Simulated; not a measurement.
# La_Mg in MgO (Fm-3m), charge −1

Wanted: the geometry of La_Mg at charge −1 in MgO (Fm-3m), and the states that it brings. We take a cell of 54 host atoms with 1 Mg taken out and 1 La put in.

Program: an electronic-structure code. Level of theory: plane-wave PAW DFT, r2SCAN; relaxation and single points of a defect supercell at fixed charge in a uniform background. Results are calculated unless marked as measured.

**1. Set-up**

The cell holds 54 atoms: 26 Mg, 27 O and 1 La. Its edges and angles: a = 8.925 Å, b = 8.925 Å, c = 8.925 Å, α = 60.0°, β = 60.0°, γ = 60.0°. It derives from MgO (space group Fm-3m). Nearest the centre at fractional (0.667, 0.667, 0.333): La51 at 0.00 Å, O28 at 2.10 Å, O32 at 2.10 Å, O44 at 2.10 Å, O50 at 2.10 Å, O46 at 2.10 Å, O34 at 2.10 Å, Mg35 at 2.98 Å. The cell carries charge −1.

The host's dielectric constants go in as inputs: 3.24 for the electrons alone, 10.37 with the ions, from a response run on this crystal (DFPT, PBEsol) at that run's own cell.

The cell's shortest repeat is 8.9 Å.

The total moment is held at 2 μB.

**2. Geometry, r2SCAN**

Random displacements of about 0.05 Å break the site symmetry at the start, so that the relaxation can reach a distorted minimum if there is one. Forces are taken at one point at (¼, ¼, ¼). The cell holds 1 electron more than the neutral one, with a uniform background that keeps it neutral on the whole. The moment is locked at 2 μB to get this spin state; other moments, where tried, are runs of their own.

The input, qm1_M2.relax/input.yaml:

```yaml
crystal:
  lattice:
    - [0.0, 6.31124291, 6.31124291]
    - [6.31124291, 0.0, 6.31124291]
    - [6.31124291, 6.31124291, 0.0]
  atoms:
    - { symbol: Mg, position: [0.0, 0.0, 0.0] }
    - { symbol: O, position: [0.16666667, 0.16666667, 0.16666667] }
    - { symbol: Mg, position: [0.0, 0.0, 0.33333333] }
    - { symbol: O, position: [0.16666667, 0.16666667, 0.5] }
    - { symbol: Mg, position: [0.0, 0.0, 0.66666667] }
    - { symbol: O, position: [0.16666667, 0.16666667, 0.83333333] }
    - { symbol: Mg, position: [0.0, 0.33333333, 0.0] }
    - { symbol: O, position: [0.16666667, 0.5, 0.16666667] }
    - { symbol: Mg, position: [0.0, 0.33333333, 0.33333333] }
    - { symbol: O, position: [0.16666667, 0.5, 0.5] }
    - { symbol: Mg, position: [0.0, 0.33333333, 0.66666667] }
    - { symbol: O, position: [0.16666667, 0.5, 0.83333333] }
    - { symbol: Mg, position: [0.0, 0.66666667, 0.0] }
    - { symbol: O, position: [0.16666667, 0.83333333, 0.16666667] }
    - { symbol: Mg, position: [0.0, 0.66666667, 0.33333333] }
    - { symbol: O, position: [0.16666667, 0.83333333, 0.5] }
    - { symbol: Mg, position: [0.0, 0.66666667, 0.66666667] }
    - { symbol: O, position: [0.16666667, 0.83333333, 0.83333333] }
    - { symbol: Mg, position: [0.33333333, 0.0, 0.0] }
    - { symbol: O, position: [0.5, 0.16666667, 0.16666667] }
    - { symbol: Mg, position: [0.33333333, 0.0, 0.33333333] }
    - { symbol: O, position: [0.5, 0.16666667, 0.5] }
    - { symbol: Mg, position: [0.33333333, 0.0, 0.66666667] }
    - { symbol: O, position: [0.5, 0.16666667, 0.83333333] }
    - { symbol: Mg, position: [0.33333333, 0.33333333, 0.0] }
    - { symbol: O, position: [0.5, 0.5, 0.16666667] }
    - { symbol: Mg, position: [0.33333333, 0.33333333, 0.33333333] }
    - { symbol: O, position: [0.5, 0.5, 0.5] }
    - { symbol: Mg, position: [0.33333333, 0.33333333, 0.66666667] }
    - { symbol: O, position: [0.5, 0.5, 0.83333333] }
    - { symbol: Mg, position: [0.33333333, 0.66666667, 0.0] }
    - { symbol: O, position: [0.5, 0.83333333, 0.16666667] }
    - { symbol: Mg, position: [0.33333333, 0.66666667, 0.33333333] }
    - { symbol: O, position: [0.5, 0.83333333, 0.5] }
    - { symbol: Mg, position: [0.33333333, 0.66666667, 0.66666667] }
    - { symbol: O, position: [0.5, 0.83333333, 0.83333333] }
    - { symbol: Mg, position: [0.66666667, 0.0, 0.0] }
    - { symbol: O, position: [0.83333333, 0.16666667, 0.16666667] }
    - { symbol: Mg, position: [0.66666667, 0.0, 0.33333333] }
    - { symbol: O, position: [0.83333333, 0.16666667, 0.5] }
    - { symbol: Mg, position: [0.66666667, 0.0, 0.66666667] }
    - { symbol: O, position: [0.83333333, 0.16666667, 0.83333333] }
    - { symbol: Mg, position: [0.66666667, 0.33333333, 0.0] }
    - { symbol: O, position: [0.83333333, 0.5, 0.16666667] }
    - { symbol: Mg, position: [0.66666667, 0.33333333, 0.33333333] }
    - { symbol: O, position: [0.83333333, 0.5, 0.5] }
    - { symbol: Mg, position: [0.66666667, 0.33333333, 0.66666667] }
    - { symbol: O, position: [0.83333333, 0.5, 0.83333333] }
    - { symbol: Mg, position: [0.66666667, 0.66666667, 0.0] }
    - { symbol: O, position: [0.83333333, 0.83333333, 0.16666667] }
    - { symbol: La, position: [0.66666667, 0.66666667, 0.33333333] }
    - { symbol: O, position: [0.83333333, 0.83333333, 0.5] }
    - { symbol: Mg, position: [0.66666667, 0.66666667, 0.66666667] }
    - { symbol: O, position: [0.83333333, 0.83333333, 0.83333333] }
  host:
    repeats: [3, 3, 3]
    atoms:
      - { symbol: Mg, position: [0.0, 0.0, 0.0] }
      - { symbol: O, position: [0.5, 0.5, 0.5] }
total_charge: -1
basis:
  ecutwfc: 500
  xc_grid: 2
hamiltonian:
  xc: r2scan
  pseudopotentials: { kind: paw, paw: { folder: soft_1 } }
kpoints:
  mp_grid: { grid: [1, 1, 1], shift: [0.25, 0.25, 0.25] }
magnetization:
  spin_polarized: true
  initial_magnetization: 2
  spin_locking: { lock_magnetization: hard }
scf:
  occupations: { method: fixed }
  max_iter: 80
output:
  forces: true
  charged_corrections:
    epsilon: 3.24
    static_epsilon: 10.37
    defect_position: [0.666667, 0.666667, 0.333333]
relax:
  f_tol: 0.02
  max_steps: 80
  random_displacement: { amplitude: 0.05, seed: 9079 }
checkpoint:
  write: "../qm1_M2.relax.run"
  compress: false
  write_wavefunctions: true
  write_every: 100000
```

Command:

```console
$ dft run input.yaml --threads 4 --pin off --max-ram 7536MiB --backend cpu --events-out ev --progress --plain --runs-dir out
```

Numbers of over 12 decimals in the logs are rounded to 6 here.

Log:

```text
[... repeated set-up lines and file paths are left out, and long positions are rounded to six places ...]
Warning: This run holds its total moment fixed (magnetization.spin_locking.lock_magnetization: hard) and mixes its density by anderson or broyden (scf.mixing.algorithm, typed or taken by auto). [...]
Engine: dft, aarch64-unknown-linux-gnu
Pseudopotentials: kind: paw
Pseudopotential: Mg, paw, valence charge 10, recommended cutoff 500 eV (meta_gga), soft_1/Mg.paw
Pseudopotential: O, paw, valence charge 6, recommended cutoff 500 eV (meta_gga), soft_1/O.paw
Pseudopotential: La, paw, valence charge 11, recommended cutoff 500 eV (meta_gga), soft_1/La.paw
Functional definition: r2SCAN
  parameter k0 = 0.174
  parameter k1 = 0.065
  parameter a1 = 4.9479
  exchange = r2scan_x(k0 = k0, k1 = k1, a1 = a1)
  correlation = r2scan_c
Crystal: 54 atoms, lattice volume = 502.776 Å³
Basis set: ecut = 500 eV, 12675 PW (Γ), exchange–correlation on 144×144×144 points (8 copies of the dense FFT grid, shifted against one another)
Bands: 272, of which v1, the nominal top of the filled ones, is band 217 counted from 1 (216 counted from 0)
Symmetry: 1 space group operations
k-points: 1
Non-local potential: Mg, projectors of the file, l = 0: 3, l = 1: 2, l = 2: 1
Non-local potential: O, projectors of the file, l = 0: 2, l = 1: 2, l = 2: 1
Non-local potential: La, projectors of the file, l = 0: 3, l = 1: 2, l = 2: 2, l = 3: 3
PAW form: soft (Blöchl's): semilocal exchange-correlation on the pseudo side does not see the compensation charge
PAW frozen core: Mg, regenerated for the run's functional (the file was generated under x = pbe(κ = 0.804, μ = 0.219515), c = pbe(β = 0.066725))
PAW frozen core: O, regenerated for the run's functional (the file was generated under x = pbe(κ = 0.804, μ = 0.219515), c = pbe(β = 0.066725))
PAW frozen core: La, regenerated for the run's functional (the file was generated under x = pbe(κ = 0.804, μ = 0.219515), c = pbe(β = 0.066725))
PAW one-centre angular grid: Mg, 302 points (default); XC on 224 Gauss nodes
PAW one-centre angular grid: O, 302 points (default); XC on 160 Gauss nodes
PAW one-centre angular grid: La, 974 points (default); XC on 160 Gauss nodes
Initial density: superposition of atomic densities (chi_scale 0.1, normalization cell, long waves kept (reshape's long-wave potential 0.05 eV rms))
Starting moments: Σ|m| = 2 μB on 54 of 54 sites
Initial wavefunctions: pseudopotential atomic-orbital guess
Functional: x = r2scan, c = r2scan; τ floored in thin density (d = 2e-4 eV/Å³)
SCF iter   1: F=—  HF=-71761.854272 eV  |F-HF|=—  |Δ(HF+E_count)|=         —  Δρ=7.30e-2 (↑7.30e-2 ↓4.12e-2)  dr2=7.99e1  dr2_τ=6.82e-1  dr2_m=3.83e0  M=2.000 μB ∫|m|=2.146 μB  β_m=1.20  ethr=3.10e-3  ⟨swp⟩=4.0  Hψ=1550  notcnv=0  defer=102
preconditioner: auto → Resta (q_TF=auto, 2.662 Å⁻¹)  ε∞=3.4  [insulator: Δε(μ)=0.017 eV  Ē_g=15.749 eV  n_scr=168 (ndim 8)  ℏωp=24.5 eV  f_vac=0.000  ε∞_Penn≈3.4]
spin=Collinear: Resta preconditioning applied to the charge; magnetization (m = ρ↑ − ρ↓) channel mixes plain (no charge-response kernel on spin).
SCF iter   2: F=—  HF=-71758.374694 eV  |F-HF|=—  |Δ(HF+E_count)|=    3.48e0  Δρ=4.79e-2 (↑4.79e-2 ↓3.48e-2)  dr2=9.40e0  dr2_τ=4.08e-1  dr2_m=4.60e0  M=2.000 μB ∫|m|=2.111 μB  β_m=1.20  ethr=3.10e-3  ⟨swp⟩=4.0  Hψ=948  notcnv=0  defer=105  κ⁻¹=1.0e0(r=1)
SCF iter   3: F=—  HF=-71763.302506 eV  |F-HF|=—  |Δ(HF+E_count)|=    4.93e0  Δρ=2.07e-2 (↑2.04e-2 ↓2.07e-2)  dr2=5.23e0  dr2_τ=5.68e-2  dr2_m=1.13e-2  M=2.000 μB ∫|m|=2.066 μB  β_m=1.20  ethr=2.17e-3  ⟨swp⟩=2.0  Hψ=818  notcnv=0  defer=106  κ⁻¹=4.6e-2(r=2)
SCF iter   4: F=—  HF=-71764.973880 eV  |F-HF|=—  |Δ(HF+E_count)|=    1.67e0  Δρ=1.31e-2 (↑1.31e-2 ↓1.28e-2)  dr2=2.18e0  dr2_τ=3.41e-2  dr2_m=3.97e-3  M=2.000 μB ∫|m|=2.081 μB  β_m=1.20  ethr=1.20e-3  ⟨swp⟩=2.5  Hψ=754  notcnv=0  defer=101  κ⁻¹=7.8e-3(r=3)
SCF iter   5: F=—  HF=-71766.263302 eV  |F-HF|=—  |Δ(HF+E_count)|=    1.29e0  Δρ=4.91e-3 (↑4.91e-3 ↓4.22e-3)  dr2=2.54e-1  dr2_τ=4.46e-3  dr2_m=2.03e-2  M=2.000 μB ∫|m|=2.078 μB  β_m=1.20  ethr=5.03e-4  ⟨swp⟩=3.0  Hψ=839  notcnv=0  defer=106  κ⁻¹=7.3e-4(r=4)
SCF iter   6: F=—  HF=-71766.321513 eV  |F-HF|=—  |Δ(HF+E_count)|=   5.82e-2  Δρ=2.32e-3 (↑2.32e-3 ↓2.22e-3)  dr2=5.51e-2  dr2_τ=1.05e-3  dr2_m=3.31e-3  M=2.000 μB ∫|m|=2.070 μB  β_m=1.20  ethr=5.85e-5  ⟨swp⟩=2.5  Hψ=815  notcnv=0  defer=106  κ⁻¹=4.6e-4(r=5)
SCF iter   7: F=—  HF=-71766.348611 eV  |F-HF|=—  |Δ(HF+E_count)|=   2.71e-2  Δρ=2.25e-3 (↑2.25e-3 ↓1.42e-3)  dr2=1.02e-1  dr2_τ=6.50e-4  dr2_m=3.84e-3  M=2.000 μB ∫|m|=2.063 μB  β_m=1.20  ethr=1.27e-5  ⟨swp⟩=4.0  Hψ=679  notcnv=0  defer=106  κ⁻¹=3.6e-5(r=6)
SCF iter   8: F=—  HF=-71766.345048 eV  |F-HF|=—  |Δ(HF+E_count)|=   3.56e-3  Δρ=1.66e-3 (↑1.66e-3 ↓1.38e-3)  dr2=5.16e-2  dr2_τ=4.12e-4  dr2_m=1.04e-3  M=2.000 μB ∫|m|=2.060 μB  β_m=1.20  ethr=1.27e-5  ⟨swp⟩=3.5  Hψ=677  notcnv=0  defer=106  κ⁻¹=2.1e-5(r=7)
SCF iter   9: F=—  HF=-71766.354324 eV  |F-HF|=—  |Δ(HF+E_count)|=   9.28e-3  Δρ=1.38e-3 (↑1.38e-3 ↓7.00e-4)  dr2=2.37e-2  dr2_τ=1.91e-4  dr2_m=1.36e-3  M=2.000 μB ∫|m|=2.061 μB  β_m=1.20  ethr=1.19e-5  ⟨swp⟩=5.0  Hψ=685  notcnv=0  defer=106  κ⁻¹=4.1e-6(r=8)
SCF iter  10: F=—  HF=-71766.354502 eV  |F-HF|=—  |Δ(HF+E_count)|=   1.78e-4  Δρ=4.95e-4 (↑4.95e-4 ↓4.44e-4)  dr2=3.81e-3  dr2_τ=3.40e-5  dr2_m=6.37e-5  M=2.000 μB ∫|m|=2.062 μB  β_m=1.20  ethr=5.46e-6  ⟨swp⟩=3.5  Hψ=754  notcnv=0  defer=106  κ⁻¹=4.6e-5(r=8)
SCF iter  11: F=—  HF=-71766.356558 eV  |F-HF|=—  |Δ(HF+E_count)|=   2.06e-3  Δρ=2.40e-4 (↑2.40e-4 ↓2.28e-4)  dr2=1.20e-3  dr2_τ=1.03e-5  dr2_m=3.16e-5  M=2.000 μB ∫|m|=2.061 μB  β_m=1.20  ethr=8.79e-7  ⟨swp⟩=2.0  Hψ=724  notcnv=0  defer=106  κ⁻¹=7.6e-5(r=8)
SCF iter  12: F=—  HF=-71766.357009 eV  |F-HF|=—  |Δ(HF+E_count)|=   4.51e-4  Δρ=1.72e-4 (↑1.72e-4 ↓9.91e-5)  dr2=3.66e-4  dr2_τ=4.21e-6  dr2_m=3.69e-5  M=2.000 μB ∫|m|=2.060 μB  β_m=1.20  ethr=2.75e-7  ⟨swp⟩=2.0  Hψ=674  notcnv=0  defer=106  κ⁻¹=8.1e-5(r=8)
SCF iter  13: F=—  HF=-71766.357087 eV  |F-HF|=—  |Δ(HF+E_count)|=   7.76e-5  Δρ=9.30e-5 (↑9.30e-5 ↓4.73e-5)  dr2=1.06e-4  dr2_τ=9.97e-7  dr2_m=8.28e-6  M=2.000 μB ∫|m|=2.060 μB  β_m=1.20  ethr=8.43e-8  ⟨swp⟩=2.5  Hψ=723  notcnv=0  defer=106  κ⁻¹=4.5e-5(r=8)
SCF iter  14: F=—  HF=-71766.357104 eV  |F-HF|=—  |Δ(HF+E_count)|=   1.71e-5  Δρ=8.11e-5 (↑8.11e-5 ↓4.11e-5)  dr2=9.29e-5  dr2_τ=8.27e-7  dr2_m=5.81e-6  M=2.000 μB ∫|m|=2.060 μB  β_m=1.20  ethr=2.44e-8  ⟨swp⟩=2.0  Hψ=670  notcnv=0  defer=106  κ⁻¹=2.0e-5(r=8)
[...]
relax step   6: F+E_penalty+E_count = -71771.71959522 eV  Δ(F+E_penalty+E_count) = -7.324e-3 eV  max|allowed force component| = 6.109e-2 eV/Å  Δτ_max = 0.0113 Å  (10 SCF iters, dr2 threshold 7.79e-7 eV, accepted)
relax step   7: F+E_penalty+E_count = -71771.72214652 eV  Δ(F+E_penalty+E_count) = -2.551e-3 eV  max|allowed force component| = 3.681e-2 eV/Å  Δτ_max = 0.0085 Å  (10 SCF iters, dr2 threshold 5.00e-7 eV, accepted)
relax step   8: F+E_penalty+E_count = -71771.72304135 eV  Δ(F+E_penalty+E_count) = -8.948e-4 eV  max|allowed force component| = 2.500e-2 eV/Å  Δτ_max = 0.0064 Å  (10 SCF iters, dr2 threshold 4.05e-7 eV, accepted)
relax step   9: F+E_penalty+E_count = -71771.72367121 eV  Δ(F+E_penalty+E_count) = -6.299e-4 eV  max|allowed force component| = 2.399e-2 eV/Å  Δτ_max = 0.0078 Å  (10 SCF iters, accepted)
relax step  10: F+E_penalty+E_count = -71771.72401344 eV  Δ(F+E_penalty+E_count) = -3.422e-4 eV  max|allowed force component| = 2.722e-2 eV/Å  Δτ_max = 0.0124 Å  (12 SCF iters, accepted)
relax step  11: F+E_penalty+E_count = -71771.72427388 eV  Δ(F+E_penalty+E_count) = -2.604e-4 eV  max|allowed force component| = 1.070e-2 eV/Å  Δτ_max = 0.0041 Å  (7 SCF iters, dr2 threshold 6.83e-7 eV, accepted)
iter 1 solved again at ethr=2.45e-11 eV; its pass at ethr=3.10e-3 eV (dr2=1.06e-7 eV) is discarded
SCF iter   1: F=—  HF=-71771.724274 eV  |F-HF|=—  |Δ(HF+E_count)|=         —  Δρ=2.89e-6 (↑2.89e-6 ↓2.71e-6)  dr2=1.07e-7  dr2_τ=1.52e-9  dr2_m=9.81e-10  M=2.000 μB ∫|m|=2.070 μB  β_m=1.20  ethr=2.45e-11  ⟨swp⟩=1.0  Hψ=1328  notcnv=0  defer=101
SCF iter   2: F=-71771.724274 eV  HF=-71771.724274 eV  |F-HF|=1.00e-8  |Δ(HF+E_count)|=   1.47e-8  Δρ=2.04e-6 (↑1.97e-6 ↓2.04e-6)  dr2=5.60e-8  dr2_τ=8.12e-10  dr2_m=1.56e-10  M=2.000 μB ∫|m|=2.070 μB  ethr=2.30e-11  ⟨swp⟩=2.0  Hψ=1223  notcnv=0
SCF 12 converged in 2 iterations: F = -71771.724274 eV  dr2 = 5.60e-8
relax step  12: F+E_penalty+E_count = -71771.72427390 eV  Δ(F+E_penalty+E_count) = -1.982e-8 eV  max|allowed force component| = 1.069e-2 eV/Å  Δτ_max = 0.0000 Å  (2 SCF iters, accepted)
NSCF: frozen V_eff on 1 k-points
the band table was solved once a step of the walk had ended and its energy, with any forces and stress, was formed, with the checks that follow a solve (2369 applications of the Hamiltonian). They found nothing against the state; [...]
iter 1 solved again at ethr=1.28e-11 eV; its pass at ethr=3.10e-3 eV (dr2=5.58e-8 eV) is discarded
SCF iter   1: F=—  HF=-71771.724274 eV  |F-HF|=—  |Δ(HF+E_count)|=         —  Δρ=2.04e-6 (↑1.97e-6 ↓2.04e-6)  dr2=5.60e-8  dr2_τ=8.12e-10  dr2_m=1.56e-10  M=2.000 μB ∫|m|=2.070 μB  β_m=1.20  ethr=1.28e-11  ⟨swp⟩=1.0  Hψ=1510  notcnv=0
SCF iter   2: F=-71771.724274 eV  HF=-71771.724274 eV  |F-HF|=1.03e-8  |Δ(HF+E_count)|=   9.27e-9  Δρ=1.49e-6 (↑1.49e-6 ↓1.49e-6)  dr2=3.03e-8  dr2_τ=4.58e-10  dr2_m=8.15e-11  M=2.000 μB ∫|m|=2.070 μB  ethr=1.28e-11  ⟨swp⟩=3.0  Hψ=1131  notcnv=0
SCF 13 converged in 2 iterations: F = -71771.724274 eV  dr2 = 3.03e-8
NSCF: frozen V_eff on 1 k-points
the band table was solved once a step of the walk had ended and its energy, with any forces and stress, was formed, with the checks that follow a solve (1630 applications of the Hamiltonian). They found nothing against the state; [...]
SCF converged after 2 iterations
Stability not checked: this state was not tested for a lower state beside it, because the mixer in use, unlike msr1, does not test its closes by its own steps (another_mixer; see scf.mixing.algorithm and scf.lower_state_search)
Magnetization: 2.0000 μB (218.0000 up, 216.0000 down)
Absolute magnetization: 2.0718 μB (∫|ρ↑−ρ↓|, with the PAW one-centre terms)
Spin contamination: 0.0058 ħ² per cell (⟨S²⟩ above its minimum at these occupations)
Per-site moments (μB) at R_I (Å): [(0.00131698, 0.786299), (0.00498401, 0.856779), (0.00341604, 0.856344), [... 51 left out ...]
Free energy (F): -71771.724274 eV
Harris-Foulkes:  -71771.724274 eV  (|F-HF|=1.03e-8)
Internal energy: -71771.724274 eV  (E = F + TS)
E sigma→0 (E₀):  -71771.724274 eV
Fermi energy:    14.117722 (↑ 14.117722, ↓ 8.433575) eV
--- Per-component energies (eV) ---
  E_band       = -7905.319460
  E_kinetic    = 6773.961491
  E_local      = -44408.144171  (includes V_loc(G=0)·N_el)
  E_nonlocal   = 6556.074494
  E_hartree    = 14852.534508
  E_xc         = -2796.017674
  E_vxc        = -3990.137824  (∫ρ·V_xc dr)
  E_paw        = -17802.611121  (= ΣΔE_a)
  E_vpaw       = -2793.906456  (= ΣTr[D̂ρ^β])
  E_aug_tail   = 0.007398  (compensation charges beyond the density's cutoff)
  E_vtau       = 251.757416  (kinetic-family band-sum trace: ∫τ·v_τ [+ j·A + Jᵃ·Aᵃ] dr)
  E_ewald      = -34946.053602
  E_core_change = -1.475597  (= ΣΔE_core)
  E_smearing   = -0.000000  (= −TS)
  E_closure    = -0.000000  (closes the sum)
  E_deformation_potential = -19.230774  (in the stress; not in F)
  Σ components = -71771.724274   (vs F -71771.724274, Δ=0.00e0)
--- Forces (eV/Å), atoms counted from 1 ---
  atom   1  Mg    -0.00329587     0.00005936     0.00655033
  atom   2  O      0.00440262    -0.00280842     0.00032700
  [... 25 atoms left out ...]
  atom  28  O     -0.00040341    -0.00144928     0.00350084
  [... 3 atoms left out ...]
  atom  32  O     -0.00082174     0.00505904    -0.00234356
  [... 1 atom left out ...]
  atom  34  O     -0.00547575     0.00151997    -0.00034968
  atom  35  Mg     0.00720515     0.00309313    -0.00778970
  [... 8 atoms left out ...]
  atom  44  O      0.00683686    -0.00022662    -0.00239543
  [... 1 atom left out ...]
  atom  46  O      0.00275086     0.00412675     0.00078846
  atom  47  Mg    -0.00373236     0.00506347     0.00029709
  [... 2 atoms left out ...]
  atom  50  O      0.00065230     0.00125028    -0.00423029
  atom  51  La     0.00701047     0.00517520     0.00854396
  [... 1 atom left out ...]
  atom  53  Mg    -0.00080052     0.01081222     0.00070510
  [... 1 atom left out ...]
  max |Σ_I F_I| component: 7.74e-3 eV/Å
--- Charged-cell corrections in eV (Makov–Payne, q = -1.000 e, ε = 10.370) ---
  F (periodic)     = -71771.724274  (uncorrected; the corrections below are reported, never added to it)
  E_corr1          = +0.252188  (monopole, q²α_M/2εL)
  F Makov-Payne    = -71771.472086  (F + E_corr1; no measured alignment; for a localised charge, not one spread in a band: unchecked)
  no potential alignment in this run, which stands beside a crystal: run the host's input off dft write-host-input, and read the two finished runs by dft place-levels (neither reads a slab, a wire or a sheet, whose cell leaves a vacuum)
--- Band table (eV) ---
  k-point 0 ↑: bands = ["-66.9300", "-66.8777", "-66.7801", "-66.7774", [... 264 left out ...] "21.4866", "21.5292", "21.5495", "21.6982"]
  k-point 0 ↓: bands = ["-66.9250", "-66.8625", "-66.7778", "-66.7752", [... 264 left out ...] "21.5662", "21.6108", "21.7066", "21.7784"]
--- Relaxed structure (12 steps of the walk, 12 accepted, 0 SCFs on fresh bases) ---
  F+E_penalty+E_count = -71771.72427390 eV   max|allowed force component| = 1.069e-2 eV/Å
  atoms:
    - { symbol: Mg, position: [0.004410, 0.002113, -0.004021] }
    - { symbol: O, position: [0.166760, 0.166032, 0.166522] }
    [... 25 atoms left out ...]
    - { symbol: O, position: [0.478828, 0.486838, 0.522322] }
    [... 3 atoms left out ...]
    - { symbol: O, position: [0.480603, 0.848141, 0.147220] }
    [... 1 atom left out ...]
    - { symbol: O, position: [0.469702, 0.841768, 0.530095] }
    - { symbol: Mg, position: [0.324976, 0.665665, 0.675382] }
    [... 8 atoms left out ...]
    - { symbol: O, position: [0.855694, 0.486836, 0.145420] }
    [... 1 atom left out ...]
    - { symbol: O, position: [0.852954, 0.474818, 0.519595] }
    - { symbol: Mg, position: [0.667980, 0.326889, 0.671909] }
    [... 2 atoms left out ...]
    - { symbol: O, position: [0.863407, 0.841746, 0.136400] }
    - { symbol: La, position: [0.666781, 0.670996, 0.333420] }
    [... 1 atom left out ...]
    - { symbol: Mg, position: [0.667940, 0.668096, 0.668517] }
    [... 1 atom left out ...]
```

It took 6.4 min on 4 threads of Arm Neoverse V1, shared host; peak memory 2.5 GiB.

Step by step:

```tsv
step	energy less that of the first step (eV)	largest force component (eV/Å)
1	0.0000	6.6575
2	-4.6294	2.2051
3	-4.9279	2.0786
4	-5.3302	0.3052
5	-5.3551	0.1117
6	-5.3624	0.0611
7	-5.3650	0.0368
8	-5.3659	0.0250
9	-5.3665	0.0240
10	-5.3669	0.0272
11	-5.3671	0.0107
12	-5.3671	0.0107
```

The atoms that moved most (Å, from the sites as typed, ahead of the random displacement, the mean shift of all atoms taken out):

```tsv
atom	dx	dy	dz	length
O34	0.246	-0.004	-0.135	0.281
O50	-0.135	-0.004	0.245	0.280
O32	-0.027	-0.247	-0.026	0.250
O46	-0.033	0.245	-0.033	0.249
O44	-0.215	0.005	0.061	0.223
O28	0.060	0.005	-0.214	0.223
Mg35	0.051	0.000	-0.057	0.076
Mg13	-0.057	0.000	0.051	0.076
```

The largest force component ends at 0.0107 eV/Å, within the tolerance of 0.02 eV/Å. The energy fell by 5.37 eV, counted from the randomly displaced start.

Neighbours of La51 at the end:

```tsv
atom	distance (Å)
O50	2.325
O34	2.325
O28	2.349
O44	2.349
O32	2.352
O46	2.352
Mg39	2.942
Mg53	2.983
Mg21	2.984
Mg15	2.984
Mg37	2.984
Mg49	3.043
Mg33	3.043
```

(Continued in part 2 of 2.)

[Logs are printed without paths, hosts, clocks, repeated set-up lines and the standing remarks that a program may print on its own settings, such as how far it seeks lower states.]

[Hosts, paths, dates, database ids (printed as entryN), source tags and the programs' standing remarks are cut or masked in the printed files.]

[A defect's name tells the site on which it was built; relaxed atoms can leave that site.]

[For some hosts the program warned that the k-mesh of the response run may be too coarse for force constants and the static dielectric constant; such warnings are not shown here.]
